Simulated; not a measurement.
**Collinear magnetic orders of Eu2CN2Cl2**

Wanted: the moments of Eu2CN2Cl2 and the energy of each order that was tried.

Method: LDA with U = 7.8 eV on Eu f; plane-wave spin-polarised DFT, collinear, default PAW files, self-consistent single point.

## 1. Starting point

It takes space group C2/m (No. 12, monoclinic). The conventional cell has a = 9.620 Å, b = 4.230 Å, c = 7.222 Å, α = 90.00°, β = 98.00°, γ = 90.00°. Nearest to Eu lie 3 N at 2.60 to 2.62 Å and 4 Cl at 2.99 to 3.00 Å and 3 C at 3.28 to 3.33 Å. C has 2 N at 1.23 Å and 6 Eu at 3.28 to 3.33 Å nearest. Nearest to N lie 1 C at 1.23 Å and 3 Eu at 2.60 to 2.62 Å. Cl has 4 Eu at 2.99 to 3.00 Å nearest. Farther neighbours and most contacts between anions are not listed.

## 2. Run 1 (ferro ++)

The first start has every moment pointing the same way.

File input.yaml:

```yaml
crystal:
  lattice:
    - [4.81, -2.11495, 0.0]
    - [4.81, 2.11495, 0.0]
    - [-1.0054134596, 0.0, 7.1520770085]
  atoms:
    - { symbol: Eu, position: [0.31846, 0.31846, 0.73039], spin: 7.0 }
    - { symbol: Eu, position: [0.68154, 0.68154, 0.26961], spin: 7.0 }
    - { symbol: C, position: [0.0, 0.0, 0.5] }
    - { symbol: "N", position: [0.1163, 0.1163, 0.4473] }
    - { symbol: "N", position: [0.8837, 0.8837, 0.5527] }
    - { symbol: Cl, position: [0.3705, 0.3705, 0.1496] }
    - { symbol: Cl, position: [0.6295, 0.6295, 0.8504] }
magnetization:
  spin_polarized: true
kpoints:
  mp_grid: { grid: [8, 8, 4] }
hamiltonian:
  xc: lda
  hubbard:
    sites: [{ species: Eu, l: f, u_eff: 7.8 }]
    projectors: ortho-atomic
scf:
  occupations: { method: fermi_dirac, width: 0.1 }
  lower_state_search: "off"
checkpoint:
  write: ground.run
  compress: false
  write_wavefunctions: false
  write_every: 100000
```

On the command line:

```console
$ dft run input.yaml --threads 4 --pin off --max-ram 8192MiB --backend cpu --events-out ev --progress --plain --runs-dir out
```

Numbers of over 12 decimals in the logs are rounded to 6 here.

Output:

```text
Engine: dft, aarch64-unknown-linux-gnu
Pseudopotentials: kind: paw
Pseudopotential: Eu, paw, valence charge 17, recommended cutoff 420 eV (normal), Eu.paw
Pseudopotential: C, paw, valence charge 4, recommended cutoff 420 eV (normal), C.paw
Pseudopotential: N, paw, valence charge 5, recommended cutoff 420 eV (normal), N.paw
Pseudopotential: Cl, paw, valence charge 7, recommended cutoff 420 eV (normal), Cl.paw
Functional definition: SPW92
  exchange = slater_x
  correlation = pw_c
Crystal: 7 atoms, lattice volume = 145.515 Å³
Basis set: ecut = 420 eV, 2823 PW (Γ)
Bands: 46, of which v1, the nominal top of the filled ones, is band 31 counted from 1 (30 counted from 0)
Symmetry: 4 space group operations
Space group: C2/m (ITA 12), of the structure as read, at distance tolerance 5.3e-5 Å
Magnetic group: BNS 12.58 (UNI 65), of the structure as read, at distance tolerance 5.3e-5 Å
k-points: 78 of 256
Non-local potential: Eu, projectors of the file, l = 0: 3, l = 1: 2, l = 2: 2, l = 3: 3
Non-local potential: C, projectors of the file, l = 0: 2, l = 1: 2, l = 2: 1
Non-local potential: N, projectors of the file, l = 0: 2, l = 1: 2, l = 2: 1
Non-local potential: Cl, projectors of the file, l = 0: 2, l = 1: 2, l = 2: 2
PAW form: soft (Blöchl's): semilocal exchange-correlation on the pseudo side does not see the compensation charge
PAW frozen core: Eu, regenerated for the run's functional, and the local potential with it (the file was generated under x = pbe(κ = 0.804, μ = 0.219515), c = pbe(β = 0.066725))
PAW frozen core: C, regenerated for the run's functional, and the local potential with it (the file was generated under x = pbe(κ = 0.804, μ = 0.219515), c = pbe(β = 0.066725))
PAW frozen core: N, regenerated for the run's functional, and the local potential with it (the file was generated under x = pbe(κ = 0.804, μ = 0.219515), c = pbe(β = 0.066725))
PAW frozen core: Cl, regenerated for the run's functional, and the local potential with it (the file was generated under x = pbe(κ = 0.804, μ = 0.219515), c = pbe(β = 0.066725))
PAW one-centre angular grid: Eu, 590 points (default); XC on 64 Gauss nodes
PAW one-centre angular grid: C, 110 points (default); XC on 64 Gauss nodes
PAW one-centre angular grid: N, 110 points (default); XC on 64 Gauss nodes
PAW one-centre angular grid: Cl, 110 points (default); XC on 64 Gauss nodes
Initial density: superposition of atomic densities (chi_scale 0.1, normalization cell, long waves kept (reshape's long-wave potential 0.15 eV rms))
Starting moments: Σ|m| = 14 μB on 2 of 7 sites
Initial wavefunctions: pseudopotential atomic-orbital guess
Functional: x = slater, c = lda
SCF iter   1: F=—  HF=-20221.149668 eV  |F-HF|=—  |Δ(HF+E_count)|=         —  Δρ=2.47e-1 (↑2.47e-1 ↓1.87e-1)  dr2=1.66e1  dr2_m=6.04e1  M=14.000 μB ∫|m|=14.418 μB  β_m=1.00  ethr=3.10e-3  ⟨swp⟩=6.5  Hψ=28980  notcnv=0
preconditioner: auto → Resta (q_TF=auto, 2.367 Å⁻¹)  ε∞=3.6  [insulator: Δε(μ)=3.764 eV  Ē_g=14.403 eV  σ=0.100 eV  W_gap=1.00  n_scr=30 (ndim 8)  ℏωp=23.4 eV  f_vac=0.013  D(μ)=0.00/eV (n_scr^D=0)  ε∞_Penn≈3.6]
spin=Collinear: Resta preconditioning applied to the charge; magnetization (m = ρ↑ − ρ↓) channel mixes plain (no charge-response kernel on spin).
SCF iter   2: F=—  HF=-20204.578499 eV  |F-HF|=—  |Δ(HF+E_count)|=    1.66e1  Δρ=4.64e-2 (↑4.64e-2 ↓2.59e-2)  dr2=4.79e0  dr2_m=1.01e0  M=14.000 μB ∫|m|=14.279 μB  β_m=1.00  ethr=3.10e-3  ⟨swp⟩=4.5  Hψ=19233  notcnv=0  defer=717
SCF iter   3: F=—  HF=-20208.583436 eV  |F-HF|=—  |Δ(HF+E_count)|=    4.00e0  Δρ=1.26e-2 (↑1.26e-2 ↓1.01e-2)  dr2=6.35e-1  dr2_m=1.66e-2  M=14.000 μB ∫|m|=14.249 μB  β_m=1.00  ethr=3.10e-3  ⟨swp⟩=5.2  Hψ=17320  notcnv=0  defer=672
SCF iter   4: F=—  HF=-20214.441098 eV  |F-HF|=—  |Δ(HF+E_count)|=    5.86e0  Δρ=6.26e-3 (↑5.66e-3 ↓6.26e-3)  dr2=1.79e-1  dr2_m=8.40e-3  M=14.000 μB ∫|m|=14.234 μB  β_m=0.30  ethr=1.02e-3  ⟨swp⟩=4.6  Hψ=16821  notcnv=0  defer=638
SCF iter   5: F=—  HF=-20218.160827 eV  |F-HF|=—  |Δ(HF+E_count)|=    3.72e0  Δρ=4.54e-3 (↑4.54e-3 ↓4.38e-3)  dr2=2.04e-2  dr2_m=2.20e-2  M=14.000 μB ∫|m|=14.213 μB  β_m=0.30  ethr=2.88e-4  ⟨swp⟩=4.2  Hψ=15192  notcnv=0  defer=630
Mixer restart at iter 5: flushing history
spin-set hold released at iteration 5 (site moments contracting): the magnetisation degrees of freedom join the quasi-Newton model from the next iteration; the mixer history was flushed
SCF iter   6: F=—  HF=-20219.300832 eV  |F-HF|=—  |Δ(HF+E_count)|=    1.14e0  Δρ=4.17e-3 (↑3.42e-3 ↓4.17e-3)  dr2=1.04e-2  dr2_m=1.73e-2  M=14.000 μB ∫|m|=14.206 μB  β_m=0.65  ethr=3.28e-5  ⟨swp⟩=2.5  Hψ=13497  notcnv=0  defer=616
SCF iter   7: F=—  HF=-20220.343327 eV  |F-HF|=—  |Δ(HF+E_count)|=    1.04e0  Δρ=3.26e-3 (↑3.26e-3 ↓9.47e-4)  dr2=8.23e-3  dr2_m=5.29e-3  M=14.000 μB ∫|m|=14.193 μB  β_m=0.59  ethr=1.68e-5  ⟨swp⟩=4.0  Hψ=15905  notcnv=0  defer=620
SCF iter   8: F=—  HF=-20220.339733 eV  |F-HF|=—  |Δ(HF+E_count)|=   3.59e-3  Δρ=7.78e-4 (↑7.78e-4 ↓7.46e-4)  dr2=4.59e-4  dr2_m=7.30e-4  M=14.000 μB ∫|m|=14.195 μB  β_m=0.72  ethr=1.33e-5  ⟨swp⟩=2.3  Hψ=12751  notcnv=0  defer=613
SCF iter   9: F=—  HF=-20220.340599 eV  |F-HF|=—  |Δ(HF+E_count)|=   8.66e-4  Δρ=2.83e-4 (↑2.83e-4 ↓1.94e-4)  dr2=1.18e-4  dr2_m=6.45e-5  M=14.000 μB ∫|m|=14.196 μB  β_m=0.86  ethr=7.41e-7  ⟨swp⟩=2.5  Hψ=12529  notcnv=0  defer=614
SCF iter  10: F=—  HF=-20220.340671 eV  |F-HF|=—  |Δ(HF+E_count)|=   7.18e-5  Δρ=5.96e-5 (↑5.46e-5 ↓5.96e-5)  dr2=2.98e-5  dr2_m=5.96e-8  M=14.000 μB ∫|m|=14.196 μB  β_m=0.89  ethr=1.91e-7  ⟨swp⟩=2.6  Hψ=11503  notcnv=0  defer=612
SCF iter  11: F=—  HF=-20220.340676 eV  |F-HF|=—  |Δ(HF+E_count)|=   5.58e-6  Δρ=4.36e-5 (↑4.36e-5 ↓4.03e-5)  dr2=1.12e-5  dr2_m=3.14e-8  M=14.000 μB ∫|m|=14.196 μB  β_m=0.84  ethr=4.81e-8  ⟨swp⟩=2.0  Hψ=11613  notcnv=0  defer=611
SCF iter  12: F=—  HF=-20220.340676 eV  |F-HF|=—  |Δ(HF+E_count)|=   1.65e-7  Δρ=1.87e-5 (↑1.87e-5 ↓1.69e-5)  dr2=2.21e-6  dr2_m=1.19e-8  M=14.000 μB ∫|m|=14.196 μB  β_m=0.87  ethr=1.81e-8  ⟨swp⟩=2.0  Hψ=7309  notcnv=0  defer=611
SCF iter  13: F=—  HF=-20220.340676 eV  |F-HF|=—  |Δ(HF+E_count)|=   1.07e-7  Δρ=4.51e-6 (↑4.51e-6 ↓3.81e-6)  dr2=1.24e-7  dr2_m=3.51e-10  M=14.000 μB ∫|m|=14.196 μB  β_m=0.91  ethr=3.56e-9  ⟨swp⟩=2.0  Hψ=8465  notcnv=0  defer=610
SCF iter  14: F=-20220.340676 eV  HF=-20220.340676 eV  |F-HF|=9.82e-11  |Δ(HF+E_count)|=   2.04e-8  Δρ=7.89e-7 (↑7.89e-7 ↓4.94e-7)  dr2=2.86e-9  dr2_m=5.72e-11  M=14.000 μB ∫|m|=14.196 μB  ethr=1.61e-10  ⟨swp⟩=21.1  Hψ=43113  notcnv=0
SCF 1 converged in 14 iterations: F = -20220.340676 eV  dr2 = 2.86e-9
  greatest PAW one-centre occupation: 1.000 electrons in one spin orbital (limit 2), on the Eu atom at site 1 (counted from 0), in its partial waves of l = 0
SCF converged after 14 iterations
Magnetization: 14.0000 μB (38.0000 up, 24.0000 down)
Absolute magnetization: 14.1965 μB (∫|ρ↑−ρ↓|, with the PAW one-centre terms)
Spin contamination: 0.0125 ħ² per cell (⟨S²⟩ above its minimum at these occupations)
Per-site moments (μB) at R_I (Å): [(6.793300, 1.070764), (6.793300, 1.070764), (0.000394245, 0.507754), (-0.015782, 0.507754), (-0.015782, 0.507754), (-0.015230, 1.235252), (-0.015230, 1.235252)]
Free energy (F): -20220.340676 eV
Harris-Foulkes:  -20220.340676 eV  (|F-HF|=9.82e-11)
Internal energy: -20220.340676 eV  (E = F + TS)
E sigma→0 (E₀):  -20220.340676 eV
Entropy (-TS):   -0.000000 eV (-0.000 meV/atom)
Fermi energy:    7.878783 eV
--- Per-component energies (eV) ---
  E_band       = -174.660639
  E_kinetic    = 1367.056745
  E_local      = -5691.248267  (includes V_loc(G=0)·N_el)
  E_nonlocal   = 1168.162379
  E_hartree    = 2200.773627
  E_xc         = -723.647568
  E_vxc        = -851.241973  (∫ρ·V_xc dr)
  E_hubbard    = 0.299197  (on-site DFT+U / exact-exchange correction)
  E_vhub       = -53.894299  (the Hubbard potential's part of the band-sum identity)
  E_paw        = -13968.841135  (= ΣΔE_a)
  E_vpaw       = -515.041702  (= ΣTr[D̂ρ^β])
  E_aug_tail   = 0.000392  (compensation charges beyond the density's cutoff)
  E_ewald      = -4575.769726
  E_core_change = 2.873681  (= ΣΔE_core)
  E_smearing   = -0.000000  (= −TS)
  E_closure    = 0.000000  (closes the sum)
  Σ components = -20220.340676   (vs F -20220.340676, Δ=0.00e0)
Occupation matrices written to <dir>
```

The job ended after 28 s (4 threads of Arm Neoverse V2, shared host; peak memory 1.2 GiB; 88 s of CPU time).

Site moment by atom:

```
atom  site moment (μB)
 Eu1              6.79
 Eu2              6.79
  C3              0.00
  N4             -0.02
  N5             -0.02
 Cl6             -0.02
 Cl7             -0.02
```

The run ends ferromagnetic, with moments up to 6.79 μB.

## 3. Run 2 (antiferro +−)

Opposed moments come next; the k mesh has the same density, so that energies compare.

Changes to input.yaml since step 2:

```diff
@@ -7,3 +7,3 @@
     - { symbol: Eu, position: [0.31846, 0.31846, 0.73039], spin: 7.0 }
-    - { symbol: Eu, position: [0.68154, 0.68154, 0.26961], spin: 7.0 }
+    - { symbol: Eu, position: [0.68154, 0.68154, 0.26961], spin: -7.0 }
     - { symbol: C, position: [0.0, 0.0, 0.5] }
```

Output:

```text
[...]
Crystal: 7 atoms, lattice volume = 145.515 Å³
Basis set: ecut = 420 eV, 2823 PW (Γ)
Bands: 46, of which v1, the nominal top of the filled ones, is band 31 counted from 1 (30 counted from 0)
Symmetry: 2 space group operations
[...]
k-points: 78 of 256 (time reversal used)
[...]
Starting moments: Σ|m| = 14 μB on 2 of 7 sites
Starting magnetic order: antiferromagnet; an inversion exchanges its spin sublattices: spin-degenerate at every k-point
[...]
SCF iter   1: F=—  HF=-20221.262054 eV  |F-HF|=—  |Δ(HF+E_count)|=         —  Δρ=2.19e-1 (↑2.19e-1 ↓2.19e-1)  dr2=1.66e1  dr2_m=6.04e1  M=-0.000 μB ∫|m|=14.333 μB  β_m=1.00  ethr=3.10e-3  ⟨swp⟩=6.1  Hψ=31370  notcnv=0  defer=34
[...]
SCF iter  14: F=-20220.339616 eV  HF=-20220.339616 eV  |F-HF|=1.71e-10  |Δ(HF+E_count)|=   2.47e-8  Δρ=6.99e-7 (↑6.95e-7 ↓6.99e-7)  dr2=2.83e-9  dr2_m=9.72e-11  M=0.000 μB ∫|m|=14.140 μB  ethr=1.61e-10  ⟨swp⟩=19.3  Hψ=45215  notcnv=0
SCF 1 converged in 14 iterations: F = -20220.339616 eV  dr2 = 2.83e-9
[...]
SCF converged after 14 iterations
Magnetization: 0.0000 μB (31.0000 up, 31.0000 down)
Absolute magnetization: 14.1406 μB (∫|ρ↑−ρ↓|, with the PAW one-centre terms)
[...]
Per-site moments (μB) at R_I (Å): [(6.793091, 1.070764), (-6.793091, 1.070764), (1.9874578309180503e-9, 0.507754), (0.00473594, 0.507754), (-0.00473594, 0.507754), (0.00641618, 1.235252), (-0.00641618, 1.235252)]
Free energy (F): -20220.339616 eV
[...]
Internal energy: -20220.339616 eV  (E = F + TS)
E sigma→0 (E₀):  -20220.339616 eV
Entropy (-TS):   -0.000000 eV (-0.000 meV/atom)
Fermi energy:    7.869655 eV
[...]
Occupation matrices written to <dir>
```

Elapsed: 38 s, on 4 threads; peak memory 1.2 GiB.

Site moment by atom:

| atom | site moment (μB) |
| --- | --- |
| Eu1 | 6.79 |
| Eu2 | -6.79 |
| C3 | 0.00 |
| N4 | 0.00 |
| N5 | 0.00 |
| Cl6 | 0.01 |
| Cl7 | -0.01 |

The run ends antiferromagnetic, with moments up to 6.79 μB, 0.151 meV an atom above the first run in free energy.

## 4. Run 3 (antiferro q=(0,1/2,1/2) +−−+)

Wavevectors q are in fractions of the reciprocal vectors of the first cell as typed.

The cell is doubled to 14 atoms to hold this order.

input.yaml, the sections that differ from step 3:

```yaml
crystal:
  lattice:
    - [4.81, -2.11495, 0.0]
    - [9.62, 4.2299, 0.0]
    - [3.8045865404, 2.11495, 7.1520770085]
  atoms:
    - { symbol: Eu, position: [0.31846, 0.794035, 0.73039], spin: 7.0 }
    - { symbol: Eu, position: [0.31846, 0.294035, 0.73039], spin: -7.0 }
    - { symbol: Eu, position: [0.68154, 0.205965, 0.26961], spin: -7.0 }
    - { symbol: Eu, position: [0.68154, 0.705965, 0.26961], spin: 7.0 }
    - { symbol: C, position: [0.0, 0.75, 0.5] }
    - { symbol: C, position: [0.0, 0.25, 0.5] }
    - { symbol: "N", position: [0.1163, 0.8345, 0.4473] }
    - { symbol: "N", position: [0.1163, 0.3345, 0.4473] }
    - { symbol: "N", position: [0.8837, 0.1655, 0.5527] }
    - { symbol: "N", position: [0.8837, 0.6655, 0.5527] }
    - { symbol: Cl, position: [0.3705, 0.11045, 0.1496] }
    - { symbol: Cl, position: [0.3705, 0.61045, 0.1496] }
    - { symbol: Cl, position: [0.6295, 0.88955, 0.8504] }
    - { symbol: Cl, position: [0.6295, 0.38955, 0.8504] }
kpoints:
  mp_grid: { grid: [8, 5, 4] }
# magnetization, hamiltonian, scf, checkpoint: as in step 3
```

Output:

```text
[...]
Crystal: 14 atoms, lattice volume = 291.030 Å³
Basis set: ecut = 420 eV, 5685 PW (Γ)
Bands: 92, of which v1, the nominal top of the filled ones, is band 62 counted from 1 (61 counted from 0)
Symmetry: 2 space group operations
[...]
k-points: 82 of 160
[...]
Starting moments: Σ|m| = 28 μB on 4 of 14 sites
[...]
Free energy (F): -40440.677769 eV
[...]
Internal energy: -40440.677769 eV  (E = F + TS)
E sigma→0 (E₀):  -40440.677769 eV
Entropy (-TS):   -0.000000 eV (-0.000 meV/atom)
Fermi energy:    7.881124 eV
[...]
Occupation matrices written to <dir>
[key lines of the parts left out:]
SCF converged after 13 iterations
Magnetization: 0.0000 μB (62.0000 up, 62.0000 down)
```

Wall time 55 s (4 threads); peak memory 3.5 GiB; 3.6 min of CPU time.

Site moment by atom:

```csv
atom,site moment (μB)
Eu1,6.79
Eu2,-6.79
Eu3,-6.79
Eu4,6.79
C5,0.00
C6,0.00
N7,0.00
N8,0.00
N9,0.00
N10,0.00
Cl11,0.01
Cl12,-0.01
Cl13,-0.01
Cl14,0.01
```

The run ends antiferromagnetic, with moments up to 6.79 μB, 0.256 meV an atom above the first run in free energy.

## 5. Run 4 (antiferro q=(1/2,1/2,1/2) +−+−)

A self-consistent run from these starting moments shows which magnetic state they lead to.

The cell is doubled to 14 atoms to hold this order.

This run holds the same structure in another cell (a 5.254 → 10.509 Å, b 10.509 → 9.620 Å, α 58.8 → 63.0°, β 71.7 → 58.8°, γ 47.5 → 23.7°).

input.yaml, the sections that differ from step 4:

```yaml
crystal:
  lattice:
    - [9.62, -4.2299, 0.0]
    - [9.62, 0.0, 0.0]
    - [3.8045865404, -2.11495, 7.1520770085]
  atoms:
    - { symbol: Eu, position: [0.634805, 0.31846, 0.73039], spin: 7.0 }
    - { symbol: Eu, position: [0.134805, 0.31846, 0.73039], spin: -7.0 }
    - { symbol: Eu, position: [0.865195, 0.68154, 0.26961], spin: 7.0 }
    - { symbol: Eu, position: [0.365195, 0.68154, 0.26961], spin: -7.0 }
    - { symbol: C, position: [0.75, 0.0, 0.5] }
    - { symbol: C, position: [0.25, 0.0, 0.5] }
    - { symbol: "N", position: [0.77635, 0.1163, 0.4473] }
    - { symbol: "N", position: [0.27635, 0.1163, 0.4473] }
    - { symbol: "N", position: [0.72365, 0.8837, 0.5527] }
    - { symbol: "N", position: [0.22365, 0.8837, 0.5527] }
    - { symbol: Cl, position: [0.9252, 0.3705, 0.1496] }
    - { symbol: Cl, position: [0.4252, 0.3705, 0.1496] }
    - { symbol: Cl, position: [0.5748, 0.6295, 0.8504] }
    - { symbol: Cl, position: [0.0748, 0.6295, 0.8504] }
kpoints:
  mp_grid: { grid: [8, 8, 8] }
# magnetization, hamiltonian, scf, checkpoint: as in step 4
```

Output:

```text
[...]
Free energy (F): -40440.676914 eV
[...]
Internal energy: -40440.676914 eV  (E = F + TS)
E sigma→0 (E₀):  -40440.676914 eV
Entropy (-TS):   -0.000000 eV (-0.000 meV/atom)
Fermi energy:    7.871520 eV
[...]
Occupation matrices written to <dir>
[key lines of the parts left out:]
SCF converged after 14 iterations
Magnetization: 0.0000 μB (62.0000 up, 62.0000 down)
```

Run time: 1.7 min. Hardware: 4 threads; peak memory 5.7 GiB; 6.8 min of CPU time.

The run ends antiferromagnetic, with moments up to 6.79 μB, 0.317 meV an atom above the first run in free energy.

## 6. Ranking

Lowest of the starts tried; no proof of the ground state. Ranking, by row:

```
                   typed order        final state  order kept  energy over the lowest (meV an atom)  energy (meV a magnetic atom)  largest moment (μB)  net moment (μB a cell)  atoms
                      ferro ++      ferromagnetic         yes                                     0                             0                6.793                      14      7
                  antiferro +-  antiferromagnetic         yes                                 0.151                          0.53                6.793                       0      7
  antiferro q=(0,1/2,1/2) +--+  antiferromagnetic         yes                                 0.256                         0.896                6.793                       0     14
antiferro q=(1/2,1/2,1/2) +-+-  antiferromagnetic         yes                                 0.317                          1.11                6.793                       0     14
```

## 7. Against a Heisenberg model

Couplings from a run on the lowest state (constrained moments), for some of the shells:

| pair | distance (Å) | mean J (meV) | range within the shell (meV) |
| --- | --- | --- | --- |
| Eu–Eu | 4.01 | 0.158 | 0 |
| Eu–Eu | 4.23 | 0.121 | 0 |
| Eu–Eu | 4.78 | 0.0160 | 0 |
| Eu–Eu | 4.86 | 0.0291 | 0 |
| Eu–Eu | 5.15 | -0.0213 | 0 |
| Eu–Eu | 5.25 | 0.0767 | 0 |
| Eu–Eu | 6.44 | 2.1e-4 | 0 |
| Eu–Eu | 6.55 | 0.00548 | 0 |

With E = −Σ J e·e over ordered pairs, summed pair by pair out to 11.62 Å, the orders cost (meV a magnetic atom):

| typed order | self-consistent | from the couplings |
| --- | --- | --- |
| ferro ++ | 0.0 | 0.0 |
| antiferro +- | 0.5 | 0.7 |
| antiferro q=(0,1/2,1/2) +--+ | 0.9 | 1.1 |
| antiferro q=(1/2,1/2,1/2) +-+- | 1.1 | 1.3 |

## 8. Results

```
lowest state found                : ferromagnetic (typed ferro ++)
largest site moment in that state : 6.79 μB
net moment a cell in that state   : 14 μB
next state                        : antiferromagnetic, 0.530 meV a magnetic atom higher
```

**Reading.** Of the runs that finished, the ferromagnetic state from the start «ferro ++» lies lowest, with moments up to 6.79 μB, 0.53 meV a magnetic atom below the next, an antiferromagnetic state. The two lowest states lie so close that the mesh, the functional or spin–orbit coupling could swap them. The moments on Eu change by no more than 1 % between the orders, so they keep their size. The couplings rank the orders as the self-consistent runs do; the largest miss is 0.241 meV, on an order at 0.896 meV.

What this leaves open: The k meshes of the cells are not all equivalent, which blurs small differences. Only the starts of this study were tried, which is no proof of the ground state: further patterns and wavevectors are not in the ranking. The cell is a database entry; whether it is the phase that this substance takes at low temperature was not checked, so the results belong to this structure alone. The program's own search for lower states was off in the run that this rests on. The 4f shell is half filled, so it carries no orbital moment to first order.

[Logs and program files are shortened in this print: banners, set-up blocks, solver, clock and traceback lines can be left out without a mark of their own.]

[Logs are printed without paths, hosts, clocks, repeated set-up lines and the standing remarks that a program may print on its own settings, such as how far it seeks lower states.]

[Hosts, paths, dates, database ids (printed as entryN), source tags and the programs' standing remarks are cut or masked in the printed files.]

[Where a cell is said to come from a database of computed structures, the database is the Materials Project.]
